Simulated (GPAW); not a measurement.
## Li3As (P6_3/mmc): G0W0 on several meshes in GPAW

How does the mesh move the gap of Li3As (P6_3/mmc)?

Main program and level: GPAW 26.7.0; LDA and many-body steps on it, plane waves.

The database entry behind the starting cell is an old determination (1937), so it need not match the best structure at ambient conditions.

**1. Starting point**

It takes space group P6_3/mmc (No. 194, hexagonal). The conventional cell has a = 4.387 Å, b = 4.387 Å, c = 7.810 Å, α = 90.00°, β = 90.00°, γ = 120.00°. Li has 3 As at 2.53 Å and 6 Li at 2.80 Å nearest. Nearest to Li lie 4 Li at 2.39 to 2.80 Å and 4 As at 2.71 to 2.80 Å. As has 11 Li at 2.53 to 2.80 Å nearest. Farther neighbours are not listed.

Structure file:

```xyz
8
Lattice="4.3870 0.0000 0.0000 -2.1935 3.7993 0.0000 0.0000 0.0000 7.8100" Properties=species:S:1:pos:R:3 pbc="T T T"
Li    0.0000    0.0000    1.9525
Li    0.0000    0.0000    5.8575
Li    0.0000    2.5328    4.6626
Li    2.1935    1.2664    0.7576
Li    0.0000    2.5328    7.0524
Li    2.1935    1.2664    3.1474
As    0.0000    2.5328    1.9525
As    2.1935    1.2664    5.8575
```

The cell and positions come from the Crystallography Open Database and are kept as given unless a step says otherwise.

**2. Empty states on the mesh, 3×3×2 mesh, 448 bands**

This step: GPAW 26.7.0; DFT, LDA, plane waves, PAW.

The sums over transitions need many empty states on a uniform mesh; this step solves for them.

run.py reads:

```python
import json
import numpy as np
from gpaw.mpi import world
from gpaw import GPAW

calc = GPAW('gs.gpw').fixed_density(kpts={'size': (3, 3, 2), 'gamma': True},
    parallel={'domain': 1, 'band': 1},
    txt='nscf.txt')
calc.diagonalize_full_hamiltonian(nbands=448)
calc.write('full.gpw', mode='all')
res = {}
kpts = calc.get_ibz_k_points()
res['kpts'] = kpts
res['eigenvalues'] = [calc.get_eigenvalues(kpt=k) for k in range(len(kpts))]
res['n_electrons'] = calc.get_number_of_electrons()

if world.rank == 0:
    with open('result.json', 'w') as f:
        json.dump(res, f, default=lambda x: x.tolist())
```

Launch:

```console
mpirun -n 4 gpaw python run.py
```

Numbers of over 12 decimals in the logs are rounded to 6 here.

The log of the run:

```text
Diagonalizing LCAO Hamiltonian
Converting LCAO to pw mode
convergence criteria:
- Maximum integral of absolute [eigenst]ate change: 4e-08 eV^2 / valence electron
maximum number of iterations: 100

SCF iterations
|iter     |     time |      energy | eigst |  dens |
|iter:   1|  |             | +0.33 |       |
|iter:   2|  |             | -1.60 |       |
|iter:   3|  |             | -3.06 |       |
[...]
|iter:   7|  |             | -6.17 |       |
|iter:   8|  |             | -6.83 |       |
|iter:   9|  |             | -7.74c|       |
SCF steps: 9
  __  _  _
 | _ |_)|_||  |
 |__||  | ||/\| - 26.7.0

Input parameters:
  mode=PW(ecut=600.0),
  convergence={'density': 1e-06, 'bands': -3},
  gpts=array([25, 25, 45]),
  kpts=MonkhorstPack(size=(3, 3, 2), gamma=True),
  maxiter=100,
  nbands=18,
  occupations=Occupations(name='fermi-dirac', width=0.001, fixmagmom=False),
  parallel={'domain': 1, 'band': 1},
  xc=XC(name='LDA')
Matrix size: 4345x4345
# Writing to full.gpw (mode='all')
  [... matrices ...]

timing:  # [seconds]
  Total: 120.593  # ━━━━━━━━━━━━━━━━━━━━━━━━━━━━━━━━━━━━━━━━━━━━━━━━━━━━━━━━━
```

Elapsed: 2.1 min, on 4 MPI ranks of Arm Neoverse V2, shared host; peak memory 5.5 GiB; 8.3 min of CPU time.

This step gave:

* gap: 0.8110 eV
* k of the valence top: 0, 0, 0
* k of the conduction bottom: 0.3333, 0.3333, 0
* least direct gap: 1.736 eV
* k points computed: 6
* lowest point of the top converged band, above the valence top: 121.5008 eV

On this mesh the gap is 0.811 eV.

**3. 3×3×2**

Now the one-shot GW correction: screening in the RPA, then the self-energy of the levels asked for.

This step: G0W0 on LDA, plane waves, PAW.

run.py reads:

```python
import json
import numpy as np
from gpaw.mpi import world
from gpaw.response.g0w0 import G0W0

gw = G0W0('full.gpw',
    filename='gw',
    kpts=[0, 4],
    bands=(6, 10),
    ecut=78,
    nbands=203,
    integrate_gamma='WS',
    ppa=True)
gw.calculate()
res = {mode: {k: v for k, v in r.items() if k != 'sigma_eskwn'}
       for mode, r in gw.all_results.items()}

if world.rank == 0:
    with open('result.json', 'w') as f:
        json.dump(res, f, default=lambda x: x.tolist())
```

Launch:

```console
mpirun -n 4 gpaw python run.py
```

The log of the run:

```text
Using integrator: PointIntegrator
FrequencyGridDescriptor(from 0.000+0.000j to 0.000+27.211j eV, 2 points)
Nonperiodic BCs:  [False False False]
Using integrator: PointIntegrator
FrequencyGridDescriptor(from 0.000+0.000j to 0.000+27.211j eV, 2 points)
Nonperiodic BCs:  [False False False]
  ___  _ _ _
 |   || | | |
 | | || | | |
 |__ ||_____|
 |___|

BZ k-points: Symmetries present (total): 12

  [... matrices ...]
18 k-points: 3 x 3 x 2 Monkhorst-Pack grid + [0.000000,0.000000,1/4]
6 k-points in the irreducible part of the Brillouin zone
       k-points in crystal coordinates                weights
   0:     0.00000000    0.00000000    0.00000000          1/18
   1:     0.00000000    0.00000000    0.50000000          1/18
   2:     0.33333333    0.00000000    0.00000000          6/18
   3:     0.33333333    0.00000000    0.50000000          6/18
   4:     0.33333333    0.33333333    0.00000000          2/18
   5:     0.33333333    0.33333333    0.50000000          2/18

Distributing spins, k-points and bands (1 x 2 x 4) over 4 processes
Number of blocks: 1

Quasi particle states:
k-points (IBZ indices): [0, 4]
Band range: (6, 10)
  [... matrices ...]
Computational parameters:
Plane wave cut-off: 78 eV
Number of bands: 203
Coulomb cutoff: None
Broadening: 0.1 eV

fxc modes: GW
Kernel: RPA
Using Godby-Needs plasmon-pole approximation:
  Fitting energy: i*E0, E0 = 1.000 Hartree
Summing all q:

Calculating screened Coulomb potential
No Coulomb truncation
FrequencyGridDescriptor(from 0.000+0.000j to 0.000+27.211j eV, 2 points)
Removing empty qpoint cache files...

Calculating chi0 body with:
    Ground state adapter containing:
    Number of spins: 1
    Number of kpoints: 18
    Number of irreducible kpoints: 6
    Number of completely occupied states: 8
    Number of partially occupied states: 8
    Occupied states memory: 3.433228 M / cpu

    Linear response parametrization:
    q_c: [0.0, 0.0, 0.0]
    Number of frequency points: 2
    Planewave cutoff: 78.0
    Number of bands: 203
    Number of planewaves: 209
    Broadening (eta): 1e-06
    comm.size: 4
    kncomm.size: 4
    blockcomm.size: 1

    Memory estimate of potentially large arrays:
        chi0_wGG: 1.333038 M / cpu
Integrating chi0 body.

Symmetries of q_c:
    Direct symmetries (Uq -> q): 12
    Indirect symmetries (TUq -> q): 0
In total 12 allowed symmetries.

  [... matrices ...]
6 groups of equivalent kpoints. 66.666667% reduction.

Integral kind: response function
Integrating chi0 head and wings.

Symmetries of q_c:
    Direct symmetries (Uq -> q): 12
    Indirect symmetries (TUq -> q): 0
In total 12 allowed symmetries.

  [... matrices ...]
6 groups of equivalent kpoints. 66.666667% reduction.

Integral kind: response function wings

Calculating chi0 body with:
    Ground state adapter containing:
    Number of spins: 1
    Number of kpoints: 18
    Number of irreducible kpoints: 6
    Number of completely occupied states: 8
    Number of partially occupied states: 8
    Occupied states memory: 3.433228 M / cpu

[... the further q-points ...]

Results:
f:      Occupation numbers
eps:     KS-eigenvalues [eV]
vxc:     KS vxc [eV]
exx:     Exact exchange [eV]
sigma:   Self-energies [eV]
dsigma:  Self-energy derivatives
Z:       Renormalization factors
qp:      QP-energies [eV]

k-point 0 (0): (0.000, 0.000, 0.000)                GW
band       f     eps     vxc     exx   sigma  dsigma       Z      qp
                                                                   GW
   6   1.000   2.095 -13.042 -14.829   1.338  -0.301   0.768   1.750
   7   1.000   2.095 -13.042 -14.829   1.338  -0.301   0.768   1.750
   8   0.000   3.831  -9.913  -5.930  -3.421  -0.277   0.783   4.271
   9   0.000   5.525  -9.237  -4.578  -3.882  -0.298   0.771   6.124

k-point 1 (4): (0.333, 0.333, 0.000)                GW
band       f     eps     vxc     exx   sigma  dsigma       Z      qp
                                                                   GW
   6   1.000   0.758 -11.318 -13.489   1.546  -0.317   0.759   0.283
   7   1.000   0.758 -11.318 -13.489   1.546  -0.317   0.759   0.283
   8   0.000   2.906  -7.110  -3.645  -3.161  -0.269   0.788   3.146
   9   0.000   6.796  -9.232  -4.122  -4.291  -0.294   0.773   7.429
```

It took 28 s on 4 MPI ranks; peak memory 1.6 GiB; 1.9 min of CPU time.

This step gave:

```
G0W0 gap on the points computed              : 1.395 eV
least direct G0W0 gap on the computed points : 2.521 eV
Z at the valence top                         : 0.7684
Z at the conduction bottom                   : 0.7883
starting gap on the mesh                     : 0.8110 eV
k of the valence top                         : 0, 0, 0
k of the conduction bottom                   : 0.3333, 0.3333, 0
```

The gap on the mesh goes from 0.81 eV to 1.40 eV, a correction of +0.58 eV.

**4. Empty states on the mesh, 3×3×1 mesh, 213 bands**

This step: DFT, LDA, plane waves, PAW.

run.py reads:

```python
import json
import numpy as np
from gpaw.mpi import world
from gpaw import GPAW

calc = GPAW('gs.gpw').fixed_density(kpts={'size': (3, 3, 1), 'gamma': True},
    nbands=248,
    convergence={'bands': 213},
    txt='nscf.txt')
calc.write('full.gpw', mode='all')
res = {}
kpts = calc.get_ibz_k_points()
res['kpts'] = kpts
res['eigenvalues'] = [calc.get_eigenvalues(kpt=k) for k in range(len(kpts))]
res['n_electrons'] = calc.get_number_of_electrons()

if world.rank == 0:
    with open('result.json', 'w') as f:
        json.dump(res, f, default=lambda x: x.tolist())
```

Launch:

```console
mpirun -n 4 gpaw python run.py
```

The log of the run:

```text
Diagonalizing LCAO Hamiltonian
Converting LCAO to pw mode
convergence criteria:
- Maximum integral of absolute [eigenst]ate change: 4e-08 eV^2 / valence electron
maximum number of iterations: 100

SCF iterations
|iter     |     time |      energy | eigst |  dens |
|iter:   1|  |             | +4.73 |       |
|iter:   2|  |             | +3.55 |       |
|iter:   3|  |             | +2.46 |       |
[...]
|iter:  14|  |             | -6.88 |       |
|iter:  15|  |             | -7.38 |       |
|iter:  16|  |             | -7.68c|       |
SCF steps: 16
  __  _  _
 | _ |_)|_||  |
 |__||  | ||/\| - 26.7.0

Input parameters:
  mode=PW(ecut=600.0),
  convergence={'bands': 213},
  gpts=array([25, 25, 45]),
  kpts=MonkhorstPack(size=(3, 3, 1), gamma=True),
  maxiter=100,
  nbands=248,
  occupations=Occupations(name='fermi-dirac', width=0.001, fixmagmom=False),
  parallel={},
  xc=XC(name='LDA')
# Writing to full.gpw (mode='all')
  [... matrices ...]

timing:  # [seconds]
  Total: 0.065  # ━━━━━━━━━━━━━━━━━━━━━━━━━━━━━━━━━━━━━━━━━━━━━━━━━━━━━━━━━━━
```

Wall time 31 s (4 MPI ranks); peak memory 0.78 GiB.

This step gave:

| Item | Value |
| --- | --- |
| gap | 0.8110 eV |
| k of the valence top | 0, 0, 0 |
| k of the conduction bottom | 0.3333, 0.3333, 0 |
| least direct gap | 1.736 eV |
| k points computed | 3 |
| lowest point of the top converged band, above the valence top | 71.0603 eV |

On this mesh the gap is 0.811 eV.

**5. 3×3×1**

This step: G0W0 on LDA, plane waves, PAW.

run.py reads:

```python
import json
import numpy as np
from gpaw.mpi import world
from gpaw.response.g0w0 import G0W0

gw = G0W0('full.gpw',
    filename='gw',
    kpts=[0, 2],
    bands=(6, 10),
    ecut=78,
    nbands=203,
    integrate_gamma='WS',
    ppa=True)
gw.calculate()
res = {mode: {k: v for k, v in r.items() if k != 'sigma_eskwn'}
       for mode, r in gw.all_results.items()}

if world.rank == 0:
    with open('result.json', 'w') as f:
        json.dump(res, f, default=lambda x: x.tolist())
```

Launch:

```console
mpirun -n 4 gpaw python run.py
```

The log of the run:

```text
Using integrator: PointIntegrator
FrequencyGridDescriptor(from 0.000+0.000j to 0.000+27.211j eV, 2 points)
Nonperiodic BCs:  [False False False]
Using integrator: PointIntegrator
FrequencyGridDescriptor(from 0.000+0.000j to 0.000+27.211j eV, 2 points)
Nonperiodic BCs:  [False False False]
  ___  _ _ _
 |   || | | |
 | | || | | |
 |__ ||_____|
 |___|

BZ k-points: Symmetries present (total): 12

  [... matrices ...]
9 k-points: 3 x 3 x 1 Monkhorst-Pack grid
3 k-points in the irreducible part of the Brillouin zone
       k-points in crystal coordinates                weights
   0:     0.00000000    0.00000000    0.00000000          1/9
   1:     0.33333333    0.00000000    0.00000000          6/9
   2:     0.33333333    0.33333333    0.00000000          2/9

Distributing spins, k-points and bands (1 x 2 x 4) over 4 processes
Number of blocks: 1

Quasi particle states:
k-points (IBZ indices): [0, 2]
Band range: (6, 10)
  [... matrices ...]
Computational parameters:
Plane wave cut-off: 78 eV
Number of bands: 203
Coulomb cutoff: None
Broadening: 0.1 eV

fxc modes: GW
Kernel: RPA
Using Godby-Needs plasmon-pole approximation:
  Fitting energy: i*E0, E0 = 1.000 Hartree
Summing all q:

Calculating screened Coulomb potential
No Coulomb truncation
FrequencyGridDescriptor(from 0.000+0.000j to 0.000+27.211j eV, 2 points)
Removing empty qpoint cache files...

Calculating chi0 body with:
    Ground state adapter containing:
    Number of spins: 1
    Number of kpoints: 9
    Number of irreducible kpoints: 3
    Number of completely occupied states: 8
    Number of partially occupied states: 8
    Occupied states memory: 3.433228 M / cpu

    Linear response parametrization:
    q_c: [0.0, 0.0, 0.0]
    Number of frequency points: 2
    Planewave cutoff: 78.0
    Number of bands: 203
    Number of planewaves: 209
    Broadening (eta): 1e-06
    comm.size: 4
    kncomm.size: 4
    blockcomm.size: 1

    Memory estimate of potentially large arrays:
        chi0_wGG: 1.333038 M / cpu
Integrating chi0 body.

Symmetries of q_c:
    Direct symmetries (Uq -> q): 12
    Indirect symmetries (TUq -> q): 0
In total 12 allowed symmetries.

  [... matrices ...]
3 groups of equivalent kpoints. 66.666667% reduction.

Integral kind: response function
Integrating chi0 head and wings.

Symmetries of q_c:
    Direct symmetries (Uq -> q): 12
    Indirect symmetries (TUq -> q): 0
In total 12 allowed symmetries.

  [... matrices ...]
3 groups of equivalent kpoints. 66.666667% reduction.

Integral kind: response function wings

Calculating chi0 body with:
    Ground state adapter containing:
    Number of spins: 1
    Number of kpoints: 9
    Number of irreducible kpoints: 3
    Number of completely occupied states: 8
    Number of partially occupied states: 8
    Occupied states memory: 3.433228 M / cpu

[... the further q-points ...]

Results:
f:      Occupation numbers
eps:     KS-eigenvalues [eV]
vxc:     KS vxc [eV]
exx:     Exact exchange [eV]
sigma:   Self-energies [eV]
dsigma:  Self-energy derivatives
Z:       Renormalization factors
qp:      QP-energies [eV]

k-point 0 (0): (0.000, 0.000, 0.000)                GW
band       f     eps     vxc     exx   sigma  dsigma       Z      qp
                                                                   GW
   6   1.000   2.095 -13.042 -14.896   1.417  -0.303   0.767   1.760
   7   1.000   2.095 -13.042 -14.896   1.417  -0.303   0.767   1.760
   8   0.000   3.831  -9.913  -5.688  -3.672  -0.285   0.778   4.261
[...]
k-point 1 (2): (0.333, 0.333, 0.000)                GW
band       f     eps     vxc     exx   sigma  dsigma       Z      qp
                                                                   GW
[...]
8   0.000   2.906  -7.110  -3.513  -3.305  -0.274   0.785   3.135
   9   0.000   6.796  -9.232  -4.021  -4.412  -0.302   0.768   7.410
```

Elapsed: 13 s, on 4 MPI ranks; peak memory 1.4 GiB.

This step gave:

```
G0W0 gap on the points computed              : 1.375 eV
least direct G0W0 gap on the computed points : 2.501 eV
Z at the valence top                         : 0.7674
Z at the conduction bottom                   : 0.7848
starting gap on the mesh                     : 0.8110 eV
k of the valence top                         : 0, 0, 0
k of the conduction bottom                   : 0.3333, 0.3333, 0
```

Against G0W0 in GPAW (3×3×2 mesh, 203 bands, screening to 78 eV, Godby-Needs plasmon pole), the gap moves by −0.020 eV.

**6. The runs together**

Times are wall times on 4 MPI ranks of Arm Neoverse V2, shared host, good to a factor of about two.

```csv
run,mesh,bands,screening cutoff (eV),DFT gap (eV),gap on the mesh (eV),direct (eV),time
3×3×2,3×3×2,203,78,0.811,1.395,2.521,28 s
3×3×1,3×3×1,203,78,0.811,1.375,2.501,13 s
```

**7. Outcome**

```
3×3×2        : 1.395 eV
3×3×1        : 1.375 eV
known limits : not at the basis limit; no spin-orbit coupling; coarse k mesh
```

In words: 3×3×1: −0.020 eV against 3×3×2. Bands and cutoff are finite, so the gap is not at the basis limit. The miss can reach some tenths of an eV and take either sign; the mesh is an error of its own. These stock PAW sets were not made for GW; the filled d or f shell of As lies in the frozen core, which bears on start and correction. In the G0W0 runs levels were corrected at 2 k points alone, so a gap called «on the mesh» is the least over those, and an edge elsewhere would be missed. The 3×3×2 mesh is coarse for this cell, which bears on the long-range parts of exchange and screening. Mesh or cutoff lie under what a gap needs, so these runs test behaviour and cost; their gaps are not to be quoted. The many-body steps are scalar-relativistic: spin-orbit coupling is not in them.

[Paths, hosts, dates, memory and timing lines, banners, echoed tables and standing remarks are left out of the program output.]

[Logs are printed without paths, hosts, clocks, repeated set-up lines and the standing remarks that a program may print on its own settings, such as how far it seeks lower states.]

[Runs of the session that timed out or met a known fault of the program may be left out.]

[Hosts, paths, dates, database ids (printed as entryN), source tags and the programs' standing remarks are cut or masked in the printed files.]
